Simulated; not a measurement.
## Where B_i (void) puts its levels in the gap of C (Fd-3m)

Aim: at which Fermi levels does B_i (void) in C (Fd-3m) change its charge? The model is a cell of 128 host atoms with 1 B put in.

Method: place-levels on PBEsol runs: charge-transition levels and formation energies with image-charge correction and potential alignment at the atomic sites; PAW set soft_1.

**What experiment says.**

“Enhanced Electron Emission Performance and Air‐Surface Stability in ScO‐Terminated Diamond for Thermionic Energy Converters” (2024, pmc:11600692) quotes from earlier work for C, diamond (bulk crystal): band gap (experimental band gap used as input) 5.47 eV [Literature experimental gap used as input, no source or temperature given; indirect gap …].

Most raw output is cut from this account.

## 1. The starting structure

The cell holds 129 atoms: 128 C and 1 B. Its edges and angles: a = 10.052 Å, b = 10.052 Å, c = 10.052 Å, α = 60.0°, β = 60.0°, γ = 60.0°. It derives from C (space group Fd-3m). Nearest the centre at fractional (0.188, 0.688, 0.688): B129 at 0.00 Å, C61 at 1.54 Å, C55 at 1.54 Å, C31 at 1.54 Å, C63 at 1.54 Å, C54 at 1.78 Å, C56 at 1.78 Å, C62 at 1.78 Å.

The host's dielectric constants go in as inputs: 5.87 for the electrons alone, 5.87 with the ions, from a response run on this crystal (DFPT, PBEsol) at that run's own cell.

The cell's shortest repeat is 10.1 Å.

## 2. The runs of each charge state

Levels follow from differences of total energies between charge states, each relaxed by itself.

Random displacements of about 0.05 Å break the site symmetry at the start, so that the relaxation can reach a distorted minimum if there is one. Forces are taken at one point at (¼, ¼, ¼). The cell holds 1 electron more than the neutral one, with a uniform background that keeps it neutral on the whole.

The sampling was tested on the host first: at the k-points planned (1x1x1 shifted 0.25 0.25 0.25) its energy lies 0.034 eV an atom from the dense-mesh value, so the final energies take a denser sampling.

One of the inputs; charge, spin and start change from state to state.

qm1.relax/input.yaml

```yaml
crystal:
  lattice:
    - [0.0, 1.77688093, 1.77688093]
    - [1.77688093, 0.0, 1.77688093]
    - [1.77688093, 1.77688093, 0.0]
  atoms:
    - { symbol: C, position: [0.0, 0.0, 0.0] }
    - { symbol: C, position: [0.25, 0.25, 0.25] }
  supercell: [4, 4, 4]
  defects: [{ interstitial: { symbol: B, position: [0.1875, 0.6875, 0.6875] } }]
total_charge: -1
basis:
  ecutwfc: 420
  xc_grid: 2
hamiltonian:
  xc: pbesol
  pseudopotentials: { kind: paw, paw: { folder: soft_1 }, xc_functional: pbe }
kpoints:
  mp_grid: { grid: [1, 1, 1], shift: [0.25, 0.25, 0.25] }
scf:
  occupations: { method: fixed }
  max_iter: 60
output:
  forces: true
  charged_corrections: { epsilon: 5.87, static_epsilon: 5.87 }
relax:
  f_tol: 0.02
  max_steps: 80
  random_displacement: { amplitude: 0.05, seed: 9365 }
checkpoint:
  write: "../qm1.relax.run"
  compress: false
  write_wavefunctions: true
  write_every: 100000
```

Started as:

```
> dft run input.yaml --threads 4 --pin off --max-ram 7536MiB --backend cpu --events-out ev --progress --plain --runs-dir out
```

Defect states can disperse in a cell of this size, so the energy is taken again at a 2×2×2 shifted mesh, on the relaxed structure.

The run of this state that the levels use, under PBEsol:

qm1.point/input.yaml

```yaml
crystal:
  checkpoint: "../qm1.relax.run"
  host: checkpoint
total_charge: -1
basis:
  ecutwfc: 420
  xc_grid: 2
hamiltonian:
  xc: pbesol
  pseudopotentials: { kind: paw, paw: { folder: soft_1 }, xc_functional: pbe }
kpoints:
  mp_grid: { grid: [2, 2, 2], shift: [0.5, 0.5, 0.5] }
scf:
  occupations: { method: fermi_dirac, width: 0.01 }
  max_iter: 60
output:
  forces: true
  eigenvalues: true
  charged_corrections:
    epsilon: 5.87
    static_epsilon: 5.87
    defect_position: [0.1875, 0.6875, 0.6875]
  eigenstates: { localisation: true }
  populations: true
  band_densities: [{ bands: [v1, v1] }, { bands: [c1, c1] }]
  write_density: true
  write_potential: true
  volumetric_format: npy
checkpoint:
  read: "../qm1.relax.run"
  write: "../qm1.point.run"
  compress: false
  write_wavefunctions: false
  write_every: 100000
```

Relaxations under PBEsol at one point at (¼, ¼, ¼); times on 4 threads of Arm Neoverse V1, shared host:

| charge | moment (μB) | occupations | outcome | steps | largest displacement against the far atoms (Å) | time |
| --- | --- | --- | --- | --- | --- | --- |
| −1 | 0 | fixed | converged | 15 | 0.87 | 3.9 min |
| 0 | 1 | fixed | converged | 15 | 1.10 | 9.2 min |
| +1 | 0 | fixed | converged | 23 | 1.26 | 5.4 min |
| +2 | 1 | fixed | converged | 21 | 0.77 | 12 min |

Single points under PBEsol at a 2×2×2 shifted mesh; times on 4 threads of Arm Neoverse V1, shared host:

```
charge  moment (μB)  occupations    outcome     time
    −1            0  fermi-dirac  converged  2.3 min
     0            1  fermi-dirac  converged  4.8 min
    +1            0  fermi-dirac  converged  2.2 min
    +2            1  fermi-dirac  converged    5 min
```

Distances (Å) from B129 to the nearest atoms after relaxation with PBEsol:

| charge | moment (μB) | 1. | 2. | 3. | 4. | 5. | 6. |
| --- | --- | --- | --- | --- | --- | --- | --- |
| −1 | 0 | C 1.47 | C 1.48 | C 1.55 | C 1.55 | C 2.00 | C 2.00 |
| 0 | 1 | C 1.34 | C 1.45 | C 1.45 | C 2.18 | C 2.18 | C 2.18 |
| +1 | 0 | C 1.33 | C 1.46 | C 1.46 | C 2.15 | C 2.15 | C 2.16 |
| +2 | 1 | C 1.57 | C 1.57 | C 1.57 | C 1.57 | C 1.57 | C 1.57 |

## 3. Levels against the band edges, PBEsol

A charged cell interacts with its images and the background, and its potential has another zero than the host's. place-levels removes the first by a point-charge model, screened by the static dielectric constant since the ions have relaxed around the charge, and the second by comparing potentials at atoms far from the defect.

The host is a run of the defect-free crystal in the same cutoffs, grids and k-points, so that basis and sampling errors cancel in part in the differences. The host is run in a cell of 2 atoms on a matching mesh. Its band edges are searched through the zone by a band path, so the gap is smaller than, or equal to, that on the mesh. Chemical potentials are energies per atom of B (alpha-rhombohedral (B12)), run with the same functional and cutoff.

levels.point.yaml

```yaml
host:
  run: host.point.run
states: [qm1.point.run, q0_M1.point.run, qp1.point.run, qp2_M1.point.run]
geometry_from:
  qm1.point.run: qm1.relax.run
  q0_M1.point.run: q0_M1.relax.run
  qp1.point.run: qp1.relax.run
  qp2_M1.point.run: qp2_M1.relax.run
  host.point.run: host.relax.run
chemical_potentials:
  B:
    energy: -152.669504
    dataset: <sha256 of the dataset>
epsilon: 5.87
static_epsilon: 5.87
vertical:
  - { from: qm1.point.run, to: qm1.point_neutral.run }
  - { from: qp1.point.run, to: qp1.point_neutral.run }
  - { from: qp2_M1.point.run, to: qp2_M1.point_neutral.run }
```

Started as:

```
> dft place-levels levels.point.yaml -- --threads 4 --pin off --max-ram 7536MiB
```

The job ended after 0.83 s (4 threads of Arm Neoverse V1, shared host).

Levels between the charges placed, in eV above the valence top:

```csv
,gap (eV),(+2/+1),(+1/0),(0/−1)
PBEsol,4.02,-1.14,1.16,3.96
```

Corrections by state:

```csv
charge,moment (μB),image terms and alignment (eV),band filling (eV),ε used,"over the lowest of its charge, as the program ranks them, band filling apart (eV)"
+2,1.0,1.738,-,5.87,0.000
+1,0.0,0.459,-,5.87,0.000
0,1.0,0.000,-,-,0.000
−1,0.0,0.249,-,5.87,0.000
```

The charged structures listed were also run neutral, and place-levels reads from each pair, by the potential or the spins, how wide the charge is by which they differ; that can be the carrier of either run.

```csv
charge,rms radius (Å),spread where it is widest against the cell (Å),wide from (Å),reading
+2,2.4,1.39,1.42,narrow
+1,1.5,0.86,1.42,narrow
−1,1.7,1.15,1.42,narrow
```

The neutral runs of these pairs need not share the spin of the lowest neutral state, and very wide values only mean spread over the cell.

From the program's caveats on the states, each cut to its opening words:

- charge +2 (1 μB): it parts from the run that its charge is read beside by 2 carriers, of which the mean alone is read, by its potential at epsilon 5.87, taken for that of held [...]
- charge 0 (1 μB): its displacements don't fall off away from the defect: farther atoms stand 0.011 Å off the host's places

Chemical potentials of the elements' reference phases, run alike. Formation energies (elemental references), with the Fermi level at the valence top and at the conduction bottom (gap 4.02 eV):

```
charge  at valence top (eV)  at conduction bottom (eV)  correction included (eV)
    +2                11.19                      19.23                      1.74
    +1                10.05                      14.07                      0.46
     0                11.21                      11.21                      0.00
    −1                15.17                      11.15                      0.25
```

```csv
Fermi level (eV),lowest formation energy (eV)
0.00,10.05
0.37,10.42
0.73,10.78
1.10,11.15
1.46,11.21
1.83,11.21
2.19,11.21
2.56,11.21
2.92,11.21
3.29,11.21
3.65,11.21
4.02,11.15
```

## 4. The same at the relaxations' own k-points

The relaxations' own energies give the levels at their sampling, for comparison.

levels.relax_mesh.yaml

```yaml
host:
  run: host.relax.run
states: [qm1.relax.run, q0_M1.relax.run, qp1.relax.run, qp2_M1.relax.run]
chemical_potentials:
  B:
    energy: -152.669504
    dataset: <sha256 of the dataset>
```

Started as:

```
> dft place-levels levels.relax_mesh.yaml -- --threads 4 --pin off --max-ram 7536MiB
```

It took 0.24 s on 4 threads.

Levels between neighbouring charges, in eV above the valence top:

```csv
,gap (eV),(+2/+1),(+1/0),(0/−1)
"one point at (¼, ¼, ¼)",4.01,-1.21,0.98,3.81
a 2×2×2 shifted mesh,4.02,-1.14,1.16,3.96
```

Going from one point at (¼, ¼, ¼) to a 2×2×2 shifted mesh moves the levels that carry no band-filling term by up to 0.18 eV and formation energies against the elements by up to 0.36 eV.

## 5. Summary of results

```json
{
 "gap of the host": "4.02 eV (PBEsol)",
 "level (plus 2/plus 1)": "1.14 eV below the valence top",
 "level (plus 1/0)": "1.16 eV above the valence top",
 "level (0/minus 1)": "3.96 eV above the valence top",
 "lowest of the charges placed, just above the valence top (0.02 eV)": "+1",
 "lowest of the charges placed, just below the conduction bottom (0.02 eV)": "−1",
 "lowest formation energy at mid-gap of the charges run, elemental references": "11.21 eV"
}
```

What this shows: Of the charges placed (−1, 0, +1 and +2), the lowest changes at 1.16 eV (+1/0) and 3.96 eV (0/−1) above the valence top, in a gap of 4.02 eV. (0/−1) lies nearer to a band edge than the share of the finite-size correction in it (0.25 eV), and that correction holds for a localised charge alone. (0/−1) lies 0.06 eV from a band edge, less than the doubt on such levels. Charges below −1 were not placed, so these runs say nothing of levels that involve them. States placed: +2 at 1 μB; +1 at 0 μB; 0 at 1 μB; −1 at 0 μB. Other spin states or structures, where not listed, weren't placed. Corrections reach 1.7 eV, so the cell is small for these charges and their levels are rough. At charge −1, 0 and +1 the atom put in ends up to 1.3 Å from its starting place, so the name tells the start alone and the levels can join different sites. B is taken at its element; compounds, which aren't counted here, bound the chemical potentials and would shift these formation energies. Going from one point at (¼, ¼, ¼) to a 2×2×2 shifted mesh moves the levels that carry no band-filling term by up to 0.18 eV and formation energies against the elements by up to 0.36 eV. Keep in mind: PBEsol makes the gap too small and tends to spread out bound carriers; force components of up to 0.24 eV/Å remain in a run at the final settings.

Computed beside measured:

| quantity | measured | PBEsol |
| --- | --- | --- |
| band gap (least gap of the host) (eV) | 5.47 | 4.02 (-1.45 eV) |

Measured values from pmc:11600692 (2024).

How well it matches: The band gap is off by -1.45 eV: a clear miss. Local and semilocal functionals usually give gaps below the measured ones. Zero-point and thermal motion shift the measured gap.

[Logs are printed without paths, hosts, clocks, repeated set-up lines and the standing remarks that a program may print on its own settings, such as how far it seeks lower states.]

[Hosts, paths, dates, database ids (printed as entryN), source tags and the programs' standing remarks are cut or masked in the printed files.]

[Where a table of states has a column of steps, it counts the stored structures, which are thinned; the runs took as many ionic steps or more.]

[A defect's name tells the site on which it was built; relaxed atoms can leave that site.]

[For some hosts the program warned that the k-mesh of the response run may be too coarse for force constants and the static dielectric constant; such warnings are not shown here.]
